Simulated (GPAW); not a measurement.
Entries from a set of simulations; values are calculated unless marked as measured.

### Quasiparticle gap of HfS2 (P-3m1) in GPAW

Symmetry: P-3m1, No. 164, trigonal system. Conventional cell: a = 3.640 Å, b = 3.640 Å, c = 6.056 Å, α = 90.00°, β = 90.00°, γ = 120.00°. Nearest to Hf lie 6 S at 2.54 Å. Nearest to S lie 3 Hf at 2.54 Å. Farther neighbours and most contacts between anions are not listed.

```yaml
method: DFT, PBE, plane waves, PAW (and 1 further level or step)
program: GPAW 26.7.0
settings_of_one_run: cutoff 450 eV, GPAW PAW setups 1.2.1 data release, 6×6×4 k-mesh, nbands 456
cost: 3 runs, 3.8 min in all on 8 MPI ranks of Arm Neoverse V2, shared host (the runs of this entry)
notes: The cell and positions are those that the Materials Project relaxed with its own functionals (PBE, PBE+U or r2SCAN), kept fixed. Limits: no spin-orbit coupling. Bands and cutoff are finite, so the gap is not at the basis limit. The miss can reach some tenths of an eV and take either sign; the mesh is an error of its own.
pbe_gap: 1.23 eV, indirect
g0w0_gap_on_the_mesh: 2.22 eV
gw_settings: 6×6×4 mesh, 207 bands, screening to 120 eV, Godby-Needs plasmon pole
known_limits: not at the basis limit; no spin-orbit coupling
```

G0W0 moves the gap on the mesh from 1.23 eV to 2.22 eV (+1.00 eV), with Z of 0.78 and 0.80 at the edges. Only 3 of the mesh's irreducible points were corrected, so a valley elsewhere could overtake.

[Paths, hosts, dates, memory and timing lines, banners, echoed tables and standing remarks are left out of the program output.]

[Logs are printed without paths, hosts, clocks, repeated set-up lines and the standing remarks that a program may print on its own settings, such as how far it seeks lower states.]

[Runs of the session that timed out or met a known fault of the program may be left out.]

[Hosts, paths, dates, database ids (printed as entryN), source tags and the programs' standing remarks are cut or masked in the printed files.]
